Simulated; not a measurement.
# The interstitial B_i (void) in Si3N4 (P6_3/m) at charge +2

How does the lattice of Si3N4 (P6_3/m) respond to B_i (void) at charge +2, and which states lie at the filling edge? The model is a cell of 126 host atoms with 1 B put in.

Method: plane-wave PAW DFT, PBEsol; relaxation and single points of a defect supercell at fixed charge in a uniform background.

### 1. The structure

The cell holds 127 atoms: 54 Si, 72 N and 1 B. Cell: a = 13.206 Å, b = 13.206 Å, c = 8.731 Å, α = 90.0°, β = 90.0°, γ = 120.0°. It derives from Si3N4 (space group P6_3/m). Nearest the centre at fractional (0.000, 1.000, 0.667): B127 at 0.00 Å, N121 at 2.52 Å, N117 at 2.52 Å, N112 at 2.52 Å, N76 at 2.52 Å, N69 at 2.52 Å, N84 at 2.52 Å, Si102 at 2.79 Å. The cell carries charge +2.

The host's dielectric constants go in as inputs: (4.29, 4.29, 4.37) for the electrons alone, (8.29, 8.29, 8.25) with the ions, from a response run on this crystal (DFPT, PBEsol) at that run's own cell.

The cell's shortest repeat is 8.7 Å.

The run is spin-polarised, with the moment locked to 1 μB.

### 2. Geometry, PBEsol

Random displacements of about 0.05 Å break the site symmetry at the start, so that the relaxation can reach a distorted minimum if there is one. Forces are taken at one point at (¼, ¼, ¼). The cell holds 2 electrons fewer than the neutral one, with a uniform background that keeps it neutral on the whole. The electron count is odd, so at least one spin is unpaired; this run locks the moment at 1 μB.

Input file qp2_M1.relax/input.yaml:

```yaml
crystal:
  lattice:
    - [11.43668588, 6.60297367, 0.0]
    - [-11.43668588, 6.60297367, 0.0]
    - [0.0, 0.0, 2.91025578]
  atoms:
    - { symbol: Si, position: [0.01950046, 0.80655545, 0.75] }
    - { symbol: Si, position: [0.3528338, 0.47322211, 0.75] }
    - { symbol: Si, position: [0.68616713, 0.13988878, 0.75] }
    - { symbol: Si, position: [0.21294502, 0.01950046, 0.25] }
    - { symbol: Si, position: [0.54627835, 0.68616713, 0.25] }
    - { symbol: Si, position: [0.87961168, 0.3528338, 0.25] }
    - { symbol: Si, position: [0.13988878, 0.45372165, 0.25] }
    - { symbol: Si, position: [0.47322211, 0.12038832, 0.25] }
    - { symbol: Si, position: [0.80655545, 0.78705498, 0.25] }
    - { symbol: Si, position: [0.19344455, 0.21294502, 0.75] }
    - { symbol: Si, position: [0.52677789, 0.87961168, 0.75] }
    - { symbol: Si, position: [0.86011122, 0.54627835, 0.75] }
    - { symbol: Si, position: [0.12038832, 0.6471662, 0.75] }
    - { symbol: Si, position: [0.45372165, 0.31383287, 0.75] }
    - { symbol: Si, position: [0.78705498, 0.98049954, 0.75] }
    - { symbol: Si, position: [0.31383287, 0.86011122, 0.25] }
    - { symbol: Si, position: [0.6471662, 0.52677789, 0.25] }
    - { symbol: Si, position: [0.98049954, 0.19344455, 0.25] }
    - { symbol: "N", position: [0.0, 0.66666667, 0.75] }
    - { symbol: "N", position: [0.33333333, 0.33333333, 0.75] }
    - { symbol: "N", position: [0.66666667, 0.0, 0.75] }
    - { symbol: "N", position: [0.0, 0.33333333, 0.25] }
    - { symbol: "N", position: [0.33333333, 0.0, 0.25] }
    - { symbol: "N", position: [0.66666667, 0.66666667, 0.25] }
    - { symbol: "N", position: [0.21345843, 0.45653274, 0.75] }
    - { symbol: "N", position: [0.54679176, 0.12319941, 0.75] }
    - { symbol: "N", position: [0.8801251, 0.78986608, 0.75] }
    - { symbol: "N", position: [0.09025902, 0.8801251, 0.25] }
    - { symbol: "N", position: [0.42359235, 0.54679176, 0.25] }
    - { symbol: "N", position: [0.75692569, 0.21345843, 0.25] }
    - { symbol: "N", position: [0.12319941, 0.57640765, 0.25] }
    - { symbol: "N", position: [0.45653274, 0.24307431, 0.25] }
    - { symbol: "N", position: [0.78986608, 0.90974098, 0.25] }
    - { symbol: "N", position: [0.21013392, 0.09025902, 0.75] }
    - { symbol: "N", position: [0.54346726, 0.75692569, 0.75] }
    - { symbol: "N", position: [0.87680059, 0.42359235, 0.75] }
    - { symbol: "N", position: [0.1198749, 0.21013392, 0.25] }
    - { symbol: "N", position: [0.45320824, 0.87680059, 0.25] }
    - { symbol: "N", position: [0.78654157, 0.54346726, 0.25] }
    - { symbol: "N", position: [0.24307431, 0.78654157, 0.75] }
    - { symbol: "N", position: [0.57640765, 0.45320824, 0.75] }
    - { symbol: "N", position: [0.90974098, 0.1198749, 0.75] }
  supercell: [1, 1, 3]
  defects: [{ interstitial: { symbol: B, position: [0.0, 1.0, 0.666667] } }]
total_charge: 2
basis:
  ecutwfc: 420
  xc_grid: 2
hamiltonian:
  xc: pbesol
  pseudopotentials: { kind: paw, paw: { folder: soft_1 }, xc_functional: pbe }
kpoints:
  mp_grid: { grid: [1, 1, 1], shift: [0.25, 0.25, 0.25] }
magnetization:
  spin_polarized: true
  initial_magnetization: 1
  spin_locking: { lock_magnetization: hard }
scf:
  occupations: { method: fixed }
  max_iter: 100
output:
  forces: true
  charged_corrections: { epsilon: [4.29, 4.29, 4.37], static_epsilon: [8.29, 8.29, 8.25] }
relax:
  f_tol: 0.02
  max_steps: 80
  random_displacement: { amplitude: 0.05, seed: 6141 }
checkpoint:
  write: "../qp2_M1.relax.run"
  compress: false
  write_wavefunctions: true
  write_every: 100000
```

Started as:

```
> dft run input.yaml --threads 4 --pin off --max-ram 15073MiB --backend cpu --events-out ev --progress --plain --runs-dir out
```

Numbers of over 12 decimals in the logs are rounded to 6 here.

The program printed:

```text
[... repeated set-up lines and file paths are left out, and long positions are rounded to six places ...]
Engine: dft, aarch64-unknown-linux-gnu
Pseudopotentials: kind: paw
Pseudopotential: Si, paw, valence charge 4, recommended cutoff 420 eV (normal), soft_1/Si.paw
Pseudopotential: N, paw, valence charge 5, recommended cutoff 420 eV (normal), soft_1/N.paw
Pseudopotential: B, paw, valence charge 3, recommended cutoff 420 eV (normal), soft_1/B.paw
Functional definition: PBEsol
  exchange = pbesol_x
  correlation = pbesol_c
Crystal: 127 atoms, lattice volume = 1318.628 Å³
Basis set: ecut = 420 eV, 25805 PW (Γ), exchange–correlation on 180×180×120 points (8 copies of the dense FFT grid, shifted against one another)
Bands: 416, of which v1, the nominal top of the filled ones, is band 289 counted from 1 (288 counted from 0)
Symmetry: 1 space group operations
k-points: 1
Non-local potential: Si, projectors of the file, l = 0: 2, l = 1: 2, l = 2: 1
Non-local potential: N, projectors of the file, l = 0: 2, l = 1: 2, l = 2: 1
Non-local potential: B, projectors of the file, l = 0: 2, l = 1: 2, l = 2: 1
PAW form: soft (Blöchl's): semilocal exchange-correlation on the pseudo side does not see the compensation charge
PAW frozen core: Si, regenerated for the run's functional, and the local potential with it (the file was generated under x = pbe(κ = 0.804, μ = 0.219515), c = pbe(β = 0.066725))
PAW frozen core: N, regenerated for the run's functional, and the local potential with it (the file was generated under x = pbe(κ = 0.804, μ = 0.219515), c = pbe(β = 0.066725))
PAW frozen core: B, regenerated for the run's functional, and the local potential with it (the file was generated under x = pbe(κ = 0.804, μ = 0.219515), c = pbe(β = 0.066725))
PAW one-centre angular grid: Si, 110 points (default); XC on 64 Gauss nodes
PAW one-centre angular grid: N, 110 points (default); XC on 64 Gauss nodes
PAW one-centre angular grid: B, 110 points (default); XC on 64 Gauss nodes
Initial density: superposition of atomic densities (chi_scale 0.1, normalization cell, long waves kept (reshape's long-wave potential 0.14 eV rms))
Starting moments: Σ|m| = 1 μB on 127 of 127 sites
Initial wavefunctions: pseudopotential atomic-orbital guess
Functional: x = pbesol(κ = 0.804, μ = 0.123457), c = pbesol(β = 0.046)
SCF iter   1: F=—  HF=-61225.893113 eV  |F-HF|=—  |Δ(HF+E_count)|=         —  Δρ=7.62e-2 (↑7.58e-2 ↓7.62e-2)  dr2=3.26e2  dr2_m=1.15e-1  M=1.000 μB ∫|m|=1.029 μB  β_m=0.30  ethr=3.10e-3  ⟨swp⟩=6.0  Hψ=3302  notcnv=0  defer=250
preconditioner: auto → Resta (q_TF=auto, 2.377 Å⁻¹)  ε∞=3.6  [insulator: Δε(μ)=1.103 eV  Ē_g=15.302 eV  n_scr=282 (ndim 8)  ℏωp=24.6 eV  f_vac=0.008  ε∞_Penn≈3.6]
spin=Collinear: Resta preconditioning applied to the charge; magnetization (m = ρ↑ − ρ↓) channel mixes plain (no charge-response kernel on spin).
SCF iter   2: F=—  HF=-61147.565560 eV  |F-HF|=—  |Δ(HF+E_count)|=    7.83e1  Δρ=3.83e-2 (↑3.83e-2 ↓3.79e-2)  dr2=7.79e1  dr2_m=3.74e-2  M=1.000 μB ∫|m|=1.029 μB  β_m=0.43  ethr=3.10e-3  ⟨swp⟩=3.0  Hψ=1437  notcnv=0  defer=249
SCF iter   3: F=—  HF=-61125.599799 eV  |F-HF|=—  |Δ(HF+E_count)|=    2.20e1  Δρ=1.49e-2 (↑1.46e-2 ↓1.49e-2)  dr2=6.28e0  dr2_m=1.87e-2  M=1.000 μB ∫|m|=1.067 μB  β_m=0.62  ethr=3.10e-3  ⟨swp⟩=3.0  Hψ=1291  notcnv=0  defer=250
SCF iter   4: F=—  HF=-61124.901014 eV  |F-HF|=—  |Δ(HF+E_count)|=   6.99e-1  Δρ=9.14e-3 (↑4.54e-3 ↓9.14e-3)  dr2=3.61e0  dr2_m=1.50e-1  M=1.000 μB ∫|m|=1.144 μB  β_m=0.57  ethr=1.09e-3  ⟨swp⟩=2.5  Hψ=1160  notcnv=0  defer=250
SCF iter   5: F=—  HF=-61124.696980 eV  |F-HF|=—  |Δ(HF+E_count)|=   2.04e-1  Δρ=5.13e-3 (↑2.29e-3 ↓5.13e-3)  dr2=1.23e0  dr2_m=3.99e-2  M=1.000 μB ∫|m|=1.110 μB  β_m=0.48  ethr=6.26e-4  ⟨swp⟩=2.0  Hψ=904  notcnv=0  defer=251
SCF iter   6: F=—  HF=-61124.535062 eV  |F-HF|=—  |Δ(HF+E_count)|=   1.62e-1  Δρ=1.99e-3 (↑8.46e-4 ↓1.99e-3)  dr2=1.59e-1  dr2_m=9.51e-3  M=1.000 μB ∫|m|=1.085 μB  β_m=0.62  ethr=2.14e-4  ⟨swp⟩=2.0  Hψ=874  notcnv=0  defer=251
SCF iter   7: F=—  HF=-61124.544204 eV  |F-HF|=—  |Δ(HF+E_count)|=   9.14e-3  Δρ=1.74e-3 (↑5.37e-4 ↓1.74e-3)  dr2=1.24e-1  dr2_m=8.17e-3  M=1.000 μB ∫|m|=1.089 μB  β_m=0.66  ethr=2.76e-5  ⟨swp⟩=2.5  Hψ=1107  notcnv=0  defer=251
SCF iter   8: F=—  HF=-61124.549175 eV  |F-HF|=—  |Δ(HF+E_count)|=   4.97e-3  Δρ=6.73e-4 (↑3.82e-4 ↓6.73e-4)  dr2=2.00e-2  dr2_m=6.90e-4  M=1.000 μB ∫|m|=1.091 μB  β_m=0.60  ethr=2.15e-5  ⟨swp⟩=2.0  Hψ=638  notcnv=0  defer=251
SCF iter   9: F=—  HF=-61124.550847 eV  |F-HF|=—  |Δ(HF+E_count)|=   1.67e-3  Δρ=2.88e-4 (↑2.11e-4 ↓2.88e-4)  dr2=4.54e-3  dr2_m=9.77e-5  M=1.000 μB ∫|m|=1.094 μB  β_m=0.58  ethr=3.46e-6  ⟨swp⟩=2.0  Hψ=1024  notcnv=0  defer=251
SCF iter  10: F=—  HF=-61124.551785 eV  |F-HF|=—  |Δ(HF+E_count)|=   9.38e-4  Δρ=3.88e-4 (↑7.56e-5 ↓3.88e-4)  dr2=6.58e-3  dr2_m=4.50e-4  M=1.000 μB ∫|m|=1.096 μB  β_m=0.57  ethr=7.87e-7  ⟨swp⟩=2.0  Hψ=1096  notcnv=0  defer=249
SCF iter  11: F=—  HF=-61124.552127 eV  |F-HF|=—  |Δ(HF+E_count)|=   3.42e-4  Δρ=1.35e-4 (↑5.78e-5 ↓1.35e-4)  dr2=7.88e-4  dr2_m=3.15e-5  M=1.000 μB ∫|m|=1.095 μB  β_m=0.53  ethr=7.87e-7  ⟨swp⟩=2.0  Hψ=701  notcnv=0  defer=251
SCF iter  12: F=—  HF=-61124.552297 eV  |F-HF|=—  |Δ(HF+E_count)|=   1.70e-4  Δρ=6.04e-5 (↑2.53e-5 ↓6.04e-5)  dr2=1.96e-4  dr2_m=9.42e-6  M=1.000 μB ∫|m|=1.095 μB  β_m=0.60  ethr=1.37e-7  ⟨swp⟩=2.0  Hψ=1021  notcnv=0  defer=251
SCF iter  13: F=—  HF=-61124.552347 eV  |F-HF|=—  |Δ(HF+E_count)|=   4.98e-5  Δρ=1.64e-5 (↑1.28e-5 ↓1.64e-5)  dr2=1.31e-5  dr2_m=4.33e-7  M=1.000 μB ∫|m|=1.095 μB  β_m=0.66  ethr=3.40e-8  ⟨swp⟩=2.0  Hψ=742  notcnv=0  defer=251
SCF iter  14: F=—  HF=-61124.552362 eV  |F-HF|=—  |Δ(HF+E_count)|=   1.53e-5  Δρ=1.28e-5 (↑6.13e-6 ↓1.28e-5)  dr2=7.69e-6  dr2_m=2.82e-7  M=1.000 μB ∫|m|=1.095 μB  β_m=0.56  ethr=1.73e-9  ⟨swp⟩=3.0  Hψ=1990  notcnv=0
SCF iter  15: F=—  HF=-61124.552363 eV  |F-HF|=—  |Δ(HF+E_count)|=   5.88e-7  Δρ=8.43e-6 (↑2.66e-6 ↓8.43e-6)  dr2=3.36e-6  dr2_m=1.79e-7  M=1.000 μB ∫|m|=1.095 μB  β_m=0.54  ethr=1.33e-9  ⟨swp⟩=3.0  Hψ=1850  notcnv=0
SCF iter  16: F=-61124.552363 eV  HF=-61124.552363 eV  |F-HF|=1.01e-8  |Δ(HF+E_count)|=   1.17e-7  Δρ=2.26e-6 (↑1.45e-6 ↓2.26e-6)  dr2=1.78e-7  dr2_m=8.68e-9  M=1.000 μB ∫|m|=1.095 μB  ethr=5.83e-10  ⟨swp⟩=2.0  Hψ=1293  notcnv=0
SCF 1 converged in 16 iterations: F = -61124.552363 eV  dr2 = 1.78e-7
  greatest PAW one-centre occupation: 0.795 electrons in one spin orbital (limit 2), on the N atom at site 68 (counted from 0), in its partial waves of l = 0
[...]
relax step   5: F+E_penalty+E_count = -61129.11219649 eV  Δ(F+E_penalty+E_count) = -1.459e-1 eV  max|allowed force component| = 8.437e-1 eV/Å  Δτ_max = 0.1952 Å  (17 SCF iters, dr2 threshold 5.00e-6 eV, accepted)
relax step   6: F+E_penalty+E_count = -61129.65766131 eV  Δ(F+E_penalty+E_count) = -5.455e-1 eV  max|allowed force component| = 1.522e0 eV/Å  Δτ_max = 0.1950 Å  (7 SCF iters, dr2 threshold 1.00e-4 eV, accepted)
relax step   7: F+E_penalty+E_count = -61130.26333017 eV  Δ(F+E_penalty+E_count) = -6.057e-1 eV  max|allowed force component| = 1.515e0 eV/Å  Δτ_max = 0.1456 Å  (7 SCF iters, dr2 threshold 1.00e-4 eV, accepted)
relax step   8: F+E_penalty+E_count = -61130.55641151 eV  Δ(F+E_penalty+E_count) = -2.931e-1 eV  max|allowed force component| = 2.008e0 eV/Å  Δτ_max = 0.1950 Å  (6 SCF iters, dr2 threshold 1.00e-4 eV, accepted)
relax step   9: F+E_penalty+E_count = -61130.85591872 eV  Δ(F+E_penalty+E_count) = -2.995e-1 eV  max|allowed force component| = 3.822e-1 eV/Å  Δτ_max = 0.2000 Å  (6 SCF iters, dr2 threshold 1.00e-4 eV, accepted)
relax step  10: F+E_penalty+E_count = -61130.76028497 eV  Δ(F+E_penalty+E_count) = +9.563e-2 eV  max|allowed force component| = 9.693e-1 eV/Å  Δτ_max = 0.0943 Å  (7 SCF iters, dr2 threshold 9.13e-6 eV, rejected (line search))
relax step  11: F+E_penalty+E_count = -61130.87839706 eV  Δ(F+E_penalty+E_count) = -2.248e-2 eV  max|allowed force component| = 1.969e-1 eV/Å  Δτ_max = 0.0472 Å  (9 SCF iters, accepted)
relax step  12: F+E_penalty+E_count = -61130.88530236 eV  Δ(F+E_penalty+E_count) = -6.905e-3 eV  max|allowed force component| = 7.194e-2 eV/Å  Δτ_max = 0.0266 Å  (6 SCF iters, dr2 threshold 2.42e-6 eV, accepted)
relax step  13: F+E_penalty+E_count = -61130.88703912 eV  Δ(F+E_penalty+E_count) = -1.737e-3 eV  max|allowed force component| = 1.950e-2 eV/Å  Δτ_max = 0.0123 Å  (6 SCF iters, dr2 threshold 6.91e-7 eV, accepted)
iter 1 solved again at ethr=1.98e-11 eV; its pass at ethr=3.10e-3 eV (dr2=1.14e-7 eV) is discarded
SCF iter   1: F=—  HF=-61130.887039 eV  |F-HF|=—  |Δ(HF+E_count)|=         —  Δρ=1.53e-6 (↑1.53e-6 ↓1.50e-6)  dr2=1.14e-7  dr2_m=1.74e-9  M=1.000 μB ∫|m|=1.052 μB  β_m=0.30  ethr=1.98e-11  ⟨swp⟩=1.0  Hψ=1856  notcnv=0  defer=246
iter 2 did not close the SCF: its close was put off for a magnetic moment that had not settled (scf_convergence_deferred on its scf_iter line)
SCF iter   2: F=-61130.887039 eV  HF=-61130.887039 eV  |F-HF|=3.32e-8  |Δ(HF+E_count)|=   1.20e-8  Δρ=1.03e-6 (↑1.03e-6 ↓9.99e-7)  dr2=5.50e-8  dr2_m=1.05e-9  M=1.000 μB ∫|m|=1.052 μB  β_m=0.58  ethr=1.73e-11  ⟨swp⟩=2.0  Hψ=1977  notcnv=0
SCF iter   3: F=-61130.887039 eV  HF=-61130.887039 eV  |F-HF|=9.58e-9  |Δ(HF+E_count)|=   3.60e-8  Δρ=3.56e-7 (↑3.56e-7 ↓3.35e-7)  dr2=9.23e-9  dr2_m=1.44e-10  M=1.000 μB ∫|m|=1.052 μB  ethr=9.53e-12  ⟨swp⟩=1.0  Hψ=1994  notcnv=0
SCF 14 converged in 3 iterations: F = -61130.887039 eV  dr2 = 9.23e-9
relax step  14: F+E_penalty+E_count = -61130.88703915 eV  Δ(F+E_penalty+E_count) = -3.733e-8 eV  max|allowed force component| = 1.948e-2 eV/Å  Δτ_max = 0.0000 Å  (3 SCF iters, accepted)
NSCF: frozen V_eff on 1 k-points
the band table was solved once a step of the walk had ended and its energy, with any forces and stress, was formed, with the checks that follow a solve (4352 applications of the Hamiltonian). They found nothing against the state; [...]
SCF converged after 3 iterations
Magnetization: 1.0000 μB (289.0000 up, 288.0000 down)
Absolute magnetization: 1.0529 μB (∫|ρ↑−ρ↓|, with the PAW one-centre terms)
Spin contamination: 0.0040 ħ² per cell (⟨S²⟩ above its minimum at these occupations)
Per-site moments (μB) at R_I (Å): [(-1.811903466359065e-5, 0.711887), (6.433230109567568e-6, 0.713850), (2.7071359453714937e-5, 0.715084), [... 124 left out ...]
Free energy (F): -61130.887039 eV
Harris-Foulkes:  -61130.887039 eV  (|F-HF|=9.58e-9)
Internal energy: -61130.887039 eV  (E = F + TS)
E sigma→0 (E₀):  -61130.887039 eV
Fermi energy:    8.308311 (↑ 8.308311, ↓ 8.044709) eV
--- Per-component energies (eV) ---
  E_band       = 508.159407
  E_kinetic    = 11965.666774
  E_local      = -18105.876147  (includes V_loc(G=0)·N_el)
  E_nonlocal   = 3675.501668
  E_hartree    = 6357.013901
  E_xc         = -7385.600668
  E_vxc        = -8143.091948  (∫ρ·V_xc dr)
  E_paw        = -35867.584239  (= ΣΔE_a)
  E_vpaw       = -1598.133062  (= ΣTr[D̂ρ^β])
  E_aug_tail   = 0.064669  (compensation charges beyond the density's cutoff)
  E_ewald      = -21773.815100
  E_core_change = 3.742103  (= ΣΔE_core)
  E_smearing   = -0.000000  (= −TS)
  E_closure    = 0.000000  (closes the sum)
  E_deformation_potential = 32.762188  (in the stress; not in F)
  Σ components = -61130.887039   (vs F -61130.887039, Δ=0.00e0)
--- Forces (eV/Å), atoms counted from 1 ---
  atom   1  Si     0.01579694    -0.00169233     0.01068192
  atom   2  Si    -0.00242274     0.00213657    -0.00101086
  [... 66 atoms left out ...]
  atom  69  N      0.00181068    -0.01428839    -0.00327580
  [... 6 atoms left out ...]
  atom  76  N     -0.00419896    -0.00170148     0.00063782
  [... 7 atoms left out ...]
  atom  84  N     -0.00169468    -0.01130910     0.00346192
  [... 3 atoms left out ...]
  atom  88  Si     0.01079109    -0.00311235     0.00809927
  [... 4 atoms left out ...]
  atom  93  Si    -0.00749480     0.00506370    -0.00492850
  [... 8 atoms left out ...]
  atom 102  Si     0.00397339    -0.00031105     0.00498886
  [... 9 atoms left out ...]
  atom 112  N      0.00325158    -0.00366191    -0.00304773
  [... 4 atoms left out ...]
  atom 117  N      0.00217330    -0.00409079    -0.00662145
  [... 3 atoms left out ...]
  atom 121  N     -0.00055762     0.00361210    -0.00149970
  [... 5 atoms left out ...]
  atom 127  B      0.01948463     0.01181817     0.00399468
  max |Σ_I F_I| component: 1.10e-5 eV/Å
--- Charged-cell corrections in eV (Makov–Payne, q = +2.000 e, ε = [8.290, 8.290, 8.250]) ---
  F (periodic)     = -61130.887039  (uncorrected; the corrections below are reported, never added to it)
  E_corr1          = +0.873158  (monopole, q²α_M/2ε̄L, of the cell on which ε is isotropic)
  F Makov-Payne    = -61130.013881  (F + E_corr1; no measured alignment; for a localised charge, not one spread in a band: unchecked)
  no potential alignment in this run, which stands beside a crystal: run the host's input off dft write-host-input, and read the two finished runs by dft place-levels (neither reads a slab, a wire or a sheet, whose cell leaves a vacuum)
--- Band table (eV) ---
  k-point 0 ↑: bands = ["-10.8494", "-9.6468", "-9.5892", "-9.4929", [... 408 left out ...] "17.2019", "17.2150", "17.2421", "17.2729"]
  k-point 0 ↓: bands = ["-10.7823", "-9.6416", "-9.5820", "-9.4868", [... 408 left out ...] "17.2081", "17.2196", "17.2488", "17.2762"]
--- Relaxed structure (14 steps of the walk, 13 accepted, 0 SCFs on fresh bases) ---
  F+E_penalty+E_count = -61130.88703915 eV   max|allowed force component| = 1.948e-2 eV/Å
  atoms:
    - { symbol: Si, position: [0.021535, 0.807526, 0.252057] }
    - { symbol: Si, position: [0.352570, 0.473421, 0.250094] }
    [... 66 atoms left out ...]
    - { symbol: N, position: [0.890234, 0.812574, 0.594680] }
    [... 6 atoms left out ...]
    - { symbol: N, position: [0.211895, 0.091664, 0.584234] }
    [... 7 atoms left out ...]
    - { symbol: N, position: [0.909069, 0.120154, 0.581960] }
    [... 3 atoms left out ...]
    - { symbol: Si, position: [0.216338, 0.023058, 0.751646] }
    [... 4 atoms left out ...]
    - { symbol: Si, position: [0.796341, 0.764030, 0.763382] }
    [... 8 atoms left out ...]
    - { symbol: Si, position: [0.982074, 0.196375, 0.748928] }
    [... 9 atoms left out ...]
    - { symbol: N, position: [0.091153, 0.883015, 0.753543] }
    [... 4 atoms left out ...]
    - { symbol: N, position: [0.812550, 0.913580, 0.741186] }
    [... 3 atoms left out ...]
    - { symbol: N, position: [0.119720, 0.210627, 0.749476] }
    [... 5 atoms left out ...]
    - { symbol: B, position: [-0.076667, -0.066221, 0.659348] }
```

Run time: 14 min. Hardware: 4 threads of Arm Neoverse V2, shared host; peak memory 5.6 GiB.

Step by step:

| step | energy less that of the first step (eV) | largest force component (eV/Å) |
| --- | --- | --- |
| 1 | 0.0000 | 3.0733 |
| 2 | -2.7944 | 1.8629 |
| 3 | -4.3801 | 0.2357 |
| 4 | -4.4139 | 0.2830 |
| 5 | -4.5598 | 0.8437 |
| 6 | -5.1053 | 1.5223 |
| 7 | -5.7110 | 1.5149 |
| 8 | -6.0040 | 2.0080 |
| 9 | -6.3036 | 0.3822 |
| 10 | -6.2079 | 0.9693 |
| 11 | -6.3260 | 0.1968 |
| 12 | -6.3329 | 0.0719 |
| 13 | -6.3347 | 0.0195 |
| 14 | -6.3347 | 0.0195 |

Relaxation step 10 was tried and not accepted.

The atoms that moved most (Å, from the sites as typed, ahead of the random displacement, the mean shift of all atoms taken out):

| atom | dx | dy | dz | length |
| --- | --- | --- | --- | --- |
| B127 | -0.120 | -0.939 | -0.067 | 0.949 |
| N117 | 0.215 | 0.180 | -0.080 | 0.292 |
| Si93 | 0.146 | -0.215 | 0.114 | 0.284 |
| N69 | -0.144 | 0.221 | 0.096 | 0.281 |
| Si57 | -0.097 | 0.011 | -0.092 | 0.134 |
| Si43 | 0.095 | 0.093 | 0.013 | 0.133 |
| N123 | -0.075 | 0.080 | -0.002 | 0.110 |
| N108 | -0.007 | -0.107 | 0.005 | 0.107 |

The largest force component ends at 0.0195 eV/Å, within the tolerance of 0.02 eV/Å. The energy fell by 6.33 eV, counted from the randomly displaced start.

Neighbours of B127 at the end:

| atom | distance (Å) |
| --- | --- |
| N117 | 1.527 |
| N69 | 1.540 |
| Si93 | 2.214 |
| Si57 | 2.388 |
| N84 | 2.648 |
| N75 | 2.694 |
| Si43 | 2.730 |
| N112 | 2.743 |
| Si51 | 2.781 |

Among the atoms that came to bonding distance: N69–B127 1.54 Å (from 2.52); N117–B127 1.53 Å (from 2.52).

(Continued in part 2 of 2.)

[Logs are printed without paths, hosts, clocks, repeated set-up lines and the standing remarks that a program may print on its own settings, such as how far it seeks lower states.]

[Hosts, paths, dates, database ids (printed as entryN), source tags and the programs' standing remarks are cut or masked in the printed files.]

[A defect's name tells the site on which it was built; relaxed atoms can leave that site.]

[For some hosts the program warned that the k-mesh of the response run may be too coarse for force constants and the static dielectric constant; such warnings are not shown here.]
